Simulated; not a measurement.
## Bands by layer and vacuum level of bilayer T-CdI2

How far below the vacuum do the levels of bilayer T-CdI2 lie, and where along the normal do they sit?

Program: an electronic-structure code. Level of theory: DFT, PBEsol, plane-wave PAW, default files, scalar-relativistic, in the first sound run; inputs show where later runs differ. Results are calculated unless marked as measured.

## 1. The structure

The structure is trigonal, space group R-3m (No. 166). Conventional cell: a = 4.346 Å, b = 4.346 Å, c = 89.189 Å, α = 90.00°, β = 90.00°, γ = 120.00°. Nearest to I lie 3 Cd at 3.04 Å. I has 3 Cd at 3.04 Å nearest. Cd has 6 I at 3.04 Å nearest. Cd has 6 I at 3.04 Å nearest. Farther neighbours and most contacts between anions are not listed.

## 2. The crystal that the slab is cut from

The crystal itself, as given and without relaxation, is the reference for what the surface changes.

Input file input.yaml:

```yaml
crystal:
  lattice:
    - [2.1731642306, 1.2546769535, 29.7297384431]
    - [-2.1731642306, 1.2546769535, 29.7297384431]
    - [0.0, -2.509353907, 29.7297384431]
  atoms:
    - { symbol: I, position: [0.144342, 0.144342, 0.144342] }
    - { symbol: I, position: [0.689004, 0.689004, 0.689004] }
    - { symbol: I, position: [0.394284, 0.394284, 0.394284] }
    - { symbol: I, position: [0.605716, 0.605716, 0.605716] }
    - { symbol: I, position: [0.227607, 0.227607, 0.227607] }
    - { symbol: I, position: [0.772393, 0.772393, 0.772393] }
    - { symbol: I, position: [0.310996, 0.310996, 0.310996] }
    - { symbol: I, position: [0.855658, 0.855658, 0.855658] }
    - { symbol: Cd, position: [0.458368, 0.458368, 0.458368] }
    - { symbol: Cd, position: [0.95836, 0.95836, 0.95836] }
    - { symbol: Cd, position: [0.04164, 0.04164, 0.04164] }
    - { symbol: Cd, position: [0.541632, 0.541632, 0.541632] }
kpoints:
  mp_grid: { grid: [6, 6, 6] }
scf:
  occupations: { method: fermi_dirac, width: 0.02 }
  n_extra_bands: 4
hamiltonian:
  xc: pbesol
  pseudopotentials: { kind: paw }
output:
  forces: true
  stress: true
```

Launch:

```bash
> dft run input.yaml --threads 4 --pin off --max-ram 12288MiB --backend cpu --events-out ev --progress --plain --runs-dir out
```

Numbers of over 12 decimals in the logs are rounded to 6 here.

What it wrote:

```text
basis.fft_grid_basis auto: the FFT boxes are laid along the combinations [[1, 0, -1], [0, 1, -1], [0, 0, 1]] of the cell's own vectors, 4.346, 4.346 and 29.835 Å long. The dense box has 30×30×200 points. Along the cell's own vectors, as sized, it would have 200×200×200, 44.44 times as many. Of the 12 symmetry operations that the crystal satisfies within crystal.symmetry.tolerance (time reversal apart; of a slab, thos [...]
scf.n_extra_bands = 4 over 108 filled bands (N_el = 216.0): the run solves 112 bands
Engine: dft, x86_64-unknown-linux-gnu
Pseudopotentials: kind: paw
Pseudopotential: I, paw, valence charge 17, recommended cutoff 420 eV (normal), I.paw
Pseudopotential: Cd, paw, valence charge 20, recommended cutoff 420 eV (normal), Cd.paw
Functional definition: PBEsol
  exchange = pbesol_x
  correlation = pbesol_c
Crystal: 12 atoms, lattice volume = 486.370 Å³
Basis set: ecut = 420 eV, 9555 PW (Γ), FFT grids on a1−a3, a2−a3, a3, exchange–correlation on 60×60×400 points (8 copies of the dense FFT grid, shifted against one another)
Bands: 112, of which v1, the nominal top of the filled ones, is band 108 counted from 1 (107 counted from 0)
Symmetry: 12 space group operations
Space group: R-3m (ITA 166), of the structure as read, at distance tolerance 7.9e-5 Å
k-points: 32 of 216
Non-local potential: I, projectors of the file, l = 0: 2, l = 1: 2, l = 2: 2, l = 3: 2
Non-local potential: Cd, projectors of the file, l = 0: 3, l = 1: 2, l = 2: 2, l = 3: 1
PAW form: soft (Blöchl's): semilocal exchange-correlation on the pseudo side does not see the compensation charge
PAW frozen core: I, regenerated for the run's functional, and the local potential with it (the file was generated under x = pbe(κ = 0.804, μ = 0.219515), c = pbe(β = 0.066725))
PAW frozen core: Cd, regenerated for the run's functional, and the local potential with it (the file was generated under x = pbe(κ = 0.804, μ = 0.219515), c = pbe(β = 0.066725))
PAW one-centre angular grid: I, 590 points (default); XC on 64 Gauss nodes
PAW one-centre angular grid: Cd, 590 points (default); XC on 64 Gauss nodes
Initial density: superposition of atomic densities (neutral atoms: chi_scale 0, normalization atom), corrected by the library's trained network
Initial wavefunctions: pseudopotential atomic-orbital guess
Functional: x = pbesol(κ = 0.804, μ = 0.123457), c = pbesol(β = 0.046)
SCF iter   1: F=—  HF=-92201.070101 eV  |F-HF|=—  |Δ(HF+E_count)|=         —  Δρ=3.03e-3  dr2=6.61e-2  ethr=1.77e-3  ⟨swp⟩=6.5  Hψ=14428  notcnv=0
preconditioner: auto → Resta (q_TF=auto, 2.383 Å⁻¹)  ε∞=5.5  [insulator: Δε(μ)=2.270 eV  Ē_g=8.072 eV  σ=0.020 eV  W_gap=1.00  n_scr=118 (ndim 8)  ℏωp=17.2 eV  f_vac=0.216  D(μ)=0.00/eV (n_scr^D=0)  ε∞_Penn≈5.5]
SCF iter   2: F=—  HF=-92201.055927 eV  |F-HF|=—  |Δ(HF+E_count)|=   1.42e-2  Δρ=1.30e-3  dr2=1.55e-2  ethr=3.06e-5  ⟨swp⟩=2.4  Hψ=6216  notcnv=0
SCF iter   3: F=—  HF=-92201.053380 eV  |F-HF|=—  |Δ(HF+E_count)|=   2.55e-3  Δρ=3.11e-4  dr2=6.57e-4  ethr=7.19e-6  ⟨swp⟩=2.0  Hψ=4448  notcnv=0
SCF iter   4: F=—  HF=-92201.053572 eV  |F-HF|=—  |Δ(HF+E_count)|=   1.92e-4  Δρ=1.25e-4  dr2=1.10e-4  ethr=3.04e-7  ⟨swp⟩=2.0  Hψ=5070  notcnv=0
SCF iter   5: F=—  HF=-92201.053617 eV  |F-HF|=—  |Δ(HF+E_count)|=   4.55e-5  Δρ=4.72e-5  dr2=1.78e-5  ethr=5.10e-8  ⟨swp⟩=2.0  Hψ=5056  notcnv=0
SCF iter   6: F=—  HF=-92201.053767 eV  |F-HF|=—  |Δ(HF+E_count)|=   1.49e-4  Δρ=1.41e-5  dr2=2.60e-6  ethr=8.26e-9  ⟨swp⟩=2.0  Hψ=5330  notcnv=0
SCF iter   7: F=—  HF=-92201.053769 eV  |F-HF|=—  |Δ(HF+E_count)|=   2.56e-6  Δρ=5.28e-6  dr2=2.51e-7  ethr=1.20e-9  ⟨swp⟩=2.1  Hψ=5364  notcnv=0
SCF iter   8: F=-92201.053769 eV  HF=-92201.053769 eV  |F-HF|=1.72e-8  |Δ(HF+E_count)|=   2.30e-7  Δρ=1.69e-6  dr2=2.93e-8  ethr=4.63e-11  ⟨swp⟩=4.0  Hψ=12288  notcnv=0
SCF 1 converged in 8 iterations: F = -92201.053769 eV  dr2 = 2.93e-8
  greatest PAW one-centre occupation: 1.000 electrons in one spin orbital (limit 2), on the Cd atom at site 10 (counted from 0), in its partial waves of l = 0
SCF converged after 8 iterations
Free energy (F): -92201.053769 eV
Harris-Foulkes:  -92201.053769 eV  (|F-HF|=1.72e-8)
Internal energy: -92201.053769 eV  (E = F + TS)
E sigma→0 (E₀):  -92201.053769 eV
Fermi energy:    5.658709 eV
--- Per-component energies (eV) ---
  E_band       = -5361.585081
  E_kinetic    = 3523.511225
  E_local      = -37127.997885  (includes V_loc(G=0)·N_el)
  E_nonlocal   = -561.339651
  E_hartree    = 18101.751495
  E_xc         = -1710.267872
  E_vxc        = -1899.528102  (∫ρ·V_xc dr)
  E_paw        = -53951.063315  (= ΣΔE_a)
  E_vpaw       = -5499.723592  (= ΣTr[D̂ρ^β])
  E_aug_tail   = 0.000237  (compensation charges beyond the density's cutoff)
  E_ewald      = -20480.312977
  E_core_change = 4.664975  (= ΣΔE_core)
  E_smearing   = -0.000000  (= −TS)
  E_closure    = 0.000000  (closes the sum)
  Σ components = -92201.053769   (vs F -92201.053769, Δ=0.00e0)
--- Forces (eV/Å), atoms counted from 1 ---
  atom   1  I      0.00000000    -0.00000000    -0.31064173
  atom   2  I      0.00000000    -0.00000000     0.30899506
  atom   3  I      0.00000000     0.00000000    -0.31056201
  atom   4  I      0.00000000    -0.00000000     0.31056201
  atom   5  I      0.00000000    -0.00000000    -0.31114374
  atom   6  I      0.00000000     0.00000000     0.31114374
  atom   7  I      0.00000000     0.00000000    -0.30899506
  atom   8  I      0.00000000     0.00000000     0.31064173
  atom   9  Cd     0.00000000    -0.00000000    -0.00060897
  atom  10  Cd     0.00000000    -0.00000000    -0.00178691
  atom  11  Cd     0.00000000     0.00000000     0.00178691
  atom  12  Cd     0.00000000     0.00000000     0.00060897
  max |Σ_I F_I| component: 5.45e-17 eV/Å
--- Stress (GPa, compression-positive) ---
       -2.095288       0.000000       0.000000
        0.000000      -2.095288      -0.000000
        0.000000      -0.000000      -1.671613
  P = ⅓ Tr σ = -1.9541 GPa (-19.541 kbar)
```

Wall time 24 s (4 threads of Intel Xeon Platinum 8259CL at 2.50GHz (Skylake/Cascade Lake), shared host); peak memory 2.2 GiB.

The column dr2 measures how far the density is from self-consistency, as an energy; F and HF (Harris–Foulkes) agree once it is small.

This step gave:

* free energy: -92201.0538 eV
* Fermi energy: 5.659 eV
* gap by band count: 2.306 eV
* symmetry operations: 12
* pressure: -1.954 GPa

The largest force, 0.31 eV/Å, shows that the atoms would still move at this level, mesh and basis. At -2.0 GPa the cell is away from the equilibrium volume of this level: left free, it would shrink.

## 3. Relaxing the atoms

System of this step: CdI2. The cell holds 6 atoms: 4 I and 2 Cd. Cell: a = 4.346 Å, b = 4.346 Å, c = 25.882 Å, α = 90.0°, β = 90.0°, γ = 120.0°. It derives from CdI2. How the cell was made: sheets cut from a layered crystal; 2 sheets. Regions: L1, 1 atom (1 I); L2, 1 atom (1 Cd); L3, 1 atom (1 I); rest, 3 atoms (2 I and 1 Cd). Vacuum lies along c.

Levels and vacuum steps follow bond lengths, so the atoms are relaxed first. A dispersion term is on, which sets the spacing of the sheets.

Input file input.yaml:

```yaml
crystal:
  lattice:
    - [4.346328461, 0.0, 0.0]
    - [-2.173164231, 3.764030861, 0.0]
    - [0.0, 0.0, 25.8815004865]
  atoms:
    - { symbol: I, position: [0.0, 0.0, 0.710217729] }
    - { symbol: Cd, position: [0.333333333, 0.666666667, 0.643683491] }
    - { symbol: I, position: [0.666666667, 0.333333333, 0.577145807] }
    - { symbol: I, position: [0.333333333, 0.666666667, 0.422846152] }
    - { symbol: Cd, position: [0.0, 0.0, 0.356300428] }
    - { symbol: I, position: [0.666666667, 0.333333333, 0.289782271] }
kpoints:
  mp_grid: { grid: [6, 6, 1] }
scf:
  occupations: { method: fermi_dirac, width: 0.02 }
  n_extra_bands: 8
hamiltonian:
  xc: pbesol
  pseudopotentials: { kind: paw }
  dispersion: d3bj
output:
  forces: true
  write_potential: true
  volumetric_format: []
relax:
  f_tol: 0.03
  max_steps: 45
```

What it wrote:

```text
[...]
Crystal: 6 atoms, lattice volume = 423.414 Å³
Basis set: ecut = 420 eV, 8385 PW (Γ), exchange–correlation on 60×60×360 points (8 copies of the dense FFT grid, shifted against one another)
Bands: 62, of which v1, the nominal top of the filled ones, is band 54 counted from 1 (53 counted from 0)
Symmetry: 6 space group operations
[...]
k-points: 7 of 36 (time reversal used)
[...]
SCF iter   1: F=—  HF=-46101.906359 eV  |F-HF|=—  |Δ(HF+E_count)|=         —  Δρ=2.23e-3  dr2=2.76e-2  ethr=1.77e-3  ⟨swp⟩=14.9  Hψ=2202  notcnv=0  defer=2
[...]
SCF iter   6: F=-46101.898872 eV  HF=-46101.898870 eV  |F-HF|=1.74e-6  |Δ(HF+E_count)|=   4.26e-6  Δρ=1.74e-5  dr2=2.28e-6  ethr=2.08e-8  ⟨swp⟩=11.3  Hψ=3771  notcnv=0
SCF 1 converged in 6 iterations: F = -46101.898872 eV  dr2 = 2.28e-6
[...]
relax step   1: F+E_penalty+E_count = -46101.89887198 eV  Δ(F+E_penalty+E_count) = +0.000e0 eV  max|allowed force component| = 3.936e-1 eV/Å  Δτ_max = 0.0000 Å  (6 SCF iters, dr2 threshold 2.25e-5 eV, accepted)
[...]
iter 1 solved again at ethr=2.29e-5 eV; its pass at ethr=3.10e-3 eV (dr2=2.48e-2 eV) is discarded
[...]
SCF iter   5: F=-46101.968765 eV  HF=-46101.968763 eV  |F-HF|=2.10e-6  |Δ(HF+E_count)|=   1.81e-6  Δρ=3.85e-5  dr2=7.60e-6  ethr=8.97e-9  ⟨swp⟩=10.0  Hψ=3317  notcnv=0
SCF 2 converged in 5 iterations: F = -46101.968765 eV  dr2 = 7.60e-6
relax step   2: F+E_penalty+E_count = -46101.96876532 eV  Δ(F+E_penalty+E_count) = -6.989e-2 eV  max|allowed force component| = 1.773e-1 eV/Å  Δτ_max = 0.1923 Å  (5 SCF iters, dr2 threshold 9.68e-6 eV, accepted)
SCF iter   1: F=—  HF=-46102.024161 eV  |F-HF|=—  |Δ(HF+E_count)|=         —  Δρ=4.43e-3  dr2=4.85e-2  ethr=5.01e-4  ⟨swp⟩=8.4  Hψ=1425  notcnv=0  defer=20
[...]
SCF iter   7: F=-46102.022969 eV  HF=-46102.022969 eV  |F-HF|=1.98e-8  |Δ(HF+E_count)|=   2.21e-7  Δρ=4.84e-6  dr2=1.36e-7  ethr=1.82e-9  ⟨swp⟩=10.1  Hψ=2930  notcnv=0
SCF 3 converged in 7 iterations: F = -46102.022969 eV  dr2 = 1.36e-7
relax step   3: F+E_penalty+E_count = -46102.02296927 eV  Δ(F+E_penalty+E_count) = -5.420e-2 eV  max|allowed force component| = 5.990e-2 eV/Å  Δτ_max = 0.1936 Å  (7 SCF iters, dr2 threshold 1.96e-6 eV, accepted)
[...]
relax step   4: F+E_penalty+E_count = -46102.06711234 eV  Δ(F+E_penalty+E_count) = -4.414e-2 eV  max|allowed force component| = 4.565e-2 eV/Å  Δτ_max = 0.1926 Å  (8 SCF iters, accepted)
[...]
relax step   5: F+E_penalty+E_count = -46102.06688913 eV  Δ(F+E_penalty+E_count) = +2.232e-4 eV  max|allowed force component| = 1.437e-1 eV/Å  Δτ_max = 0.1946 Å  (8 SCF iters, rejected (line search))
SCF iter   1: F=—  HF=-46102.076642 eV  |F-HF|=—  |Δ(HF+E_count)|=         —  Δρ=2.64e-3  dr2=1.66e-2  ethr=1.56e-4  ⟨swp⟩=8.1  Hψ=1434  notcnv=0  defer=21
[...]
SCF iter   7: F=-46102.076142 eV  HF=-46102.076142 eV  |F-HF|=2.36e-8  |Δ(HF+E_count)|=   1.71e-7  Δρ=2.98e-6  dr2=3.90e-8  ethr=9.26e-11  ⟨swp⟩=10.0  Hψ=2864  notcnv=0
SCF 6 converged in 7 iterations: F = -46102.076142 eV  dr2 = 3.90e-8
relax step   6: F+E_penalty+E_count = -46102.07614190 eV  Δ(F+E_penalty+E_count) = -9.030e-3 eV  max|allowed force component| = 1.733e-2 eV/Å  Δτ_max = 0.0931 Å  (7 SCF iters, accepted)
NSCF: frozen V_eff on 7 k-points
the band table was solved once a step of the walk had ended and its energy, with any forces and stress, was formed, with the checks that follow a solve (2393 applications of the Hamiltonian). They found nothing against the state; the energy, forces and stress were not computed again (output.eigenvalues in the input reference)
WARN: The input density's exchange-correlation potential varies sharply where the density is thin. Do not read a vacuum level from v_tot or v_xc, or from such a field of the output density. On a cell that repeats whose density bears no net charge and no dipole along the vacuum's axis use v_es (v_loc + v_h of the components); under efield.dipole_correction with no amplitude use v_es + v_field, which holds any external [...]
SCF converged after 7 iterations
Free energy (F): -46102.076142 eV
[...]
Internal energy: -46102.076142 eV  (E = F + TS)
E sigma→0 (E₀):  -46102.076142 eV
Fermi energy:    1.122421 eV
[...]
--- Forces (eV/Å), atoms counted from 1 ---
  atom   1  I     -0.00000000     0.00000000    -0.00651033
  atom   2  Cd    -0.00000000    -0.00000000    -0.01588684
  atom   3  I      0.00000000     0.00000000     0.00408068
  atom   4  I      0.00000000     0.00000000    -0.00317265
  atom   5  Cd     0.00000000    -0.00000000     0.01732584
  atom   6  I     -0.00000000    -0.00000000     0.00416527
  max |Σ_I F_I| component: 1.97e-6 eV/Å
--- Band table (eV; the first three rows and the last of 7) ---
  k-point 0: bands = [... 50 lower, -0.3126, -0.2761, -0.2040, -0.2040, 2.3954, 3.0546, 4.0691, 4.1968, ... 4 higher]
  k-point 1: bands = [... 50 lower, -0.6737, -0.3084, -0.1358, -0.1229, 3.0473, 3.1754, 4.7858, 4.8531, ... 4 higher]
  k-point 2: bands = [... 50 lower, -0.6368, -0.4152, -0.2239, -0.1698, 2.5968, 2.8400, 4.9411, 5.1255, ... 4 higher]
  k-point 6: bands = [... 50 lower, -0.8876, -0.6077, -0.5726, -0.2796, 3.1033, 3.1484, 5.9559, 6.1305, ... 4 higher]
--- Relaxed structure (6 steps of the walk, 5 accepted, 0 SCFs on fresh bases) ---
  F+E_penalty+E_count = -46102.07614190 eV   max|allowed force component| = 1.733e-2 eV/Å
  atoms:
    - { symbol: I, position: [-6.1235603936252134e-18, -3.061780196812606e-18, 0.686153] }
    - { symbol: Cd, position: [0.333333, 0.666667, 0.623008] }
    - { symbol: I, position: [0.666667, 0.333333, 0.559947] }
    - { symbol: I, position: [0.333333, 0.666667, 0.439988] }
    - { symbol: Cd, position: [5.275798062365693e-18, 2.6378990311828467e-18, 0.377033] }
    - { symbol: I, position: [0.666667, 0.333333, 0.313847] }
```

It took 21 s on 4 threads; peak memory 0.96 GiB.

Relaxation path:

```csv
step,energy less that of the first step (eV),largest force component (eV/Å)
1,0.0000,0.3936
2,-0.0699,0.1773
3,-0.1241,0.0599
4,-0.1682,0.0457
5,-0.1680,0.1437
6,-0.1773,0.0173
```

Relaxation step 5 was tried and not accepted.

The run keeps the 6 symmetry operations that it works with, so distortions that break them were not tested.

The atoms that moved most (Å):

```csv
atom,dx,dy,dz,length
I1,0.000,0.000,-0.623,0.623
I6,0.000,0.000,0.623,0.623
Cd5,0.000,0.000,0.537,0.537
Cd2,0.000,0.000,-0.535,0.535
I3,0.000,0.000,-0.445,0.445
I4,0.000,0.000,0.444,0.444
```

The relaxed structure:

```xyz
6
Lattice="4.3463 0.0000 0.0000 -2.1732 3.7640 0.0000 0.0000 0.0000 25.8815" Properties=species:S:1:pos:R:3
I     0.0000    0.0000   17.7587
Cd    0.0000    2.5094   16.1244
I     2.1732    1.2547   14.4923
I     0.0000    2.5094   11.3876
Cd    0.0000    0.0000    9.7582
I     2.1732    1.2547    8.1228
```

Numbers from this step:

```
free energy                                                         : -46102.0761 eV
Fermi energy                                                        : 1.122 eV
symmetry operations                                                 : 6
gap on the k-mesh                                                   : 2.329 eV
ionisation potential, upper face                                    : 6.345 eV
upper vacuum level less the lowest empty level (Kohn–Sham affinity) : 4.016 eV
ionisation potential, lower face                                    : 6.345 eV
```

Moves this large partly reflect the lattice, which isn't this functional's own: the parent crystal stands at -2.0 GPa.

(Part 1 of 3 ends here.)

[Logs are printed without paths, hosts, clocks, repeated set-up lines and the standing remarks that a program may print on its own settings, such as how far it seeks lower states.]

[Hosts, paths, dates, database ids (printed as entryN), source tags and the programs' standing remarks are cut or masked in the printed files.]

[Maps of the electrostatic potential energy from the program leave out the sawtooth potential of an applied field or a dipole correction, so their vacuum need not be flat; work functions include it.]
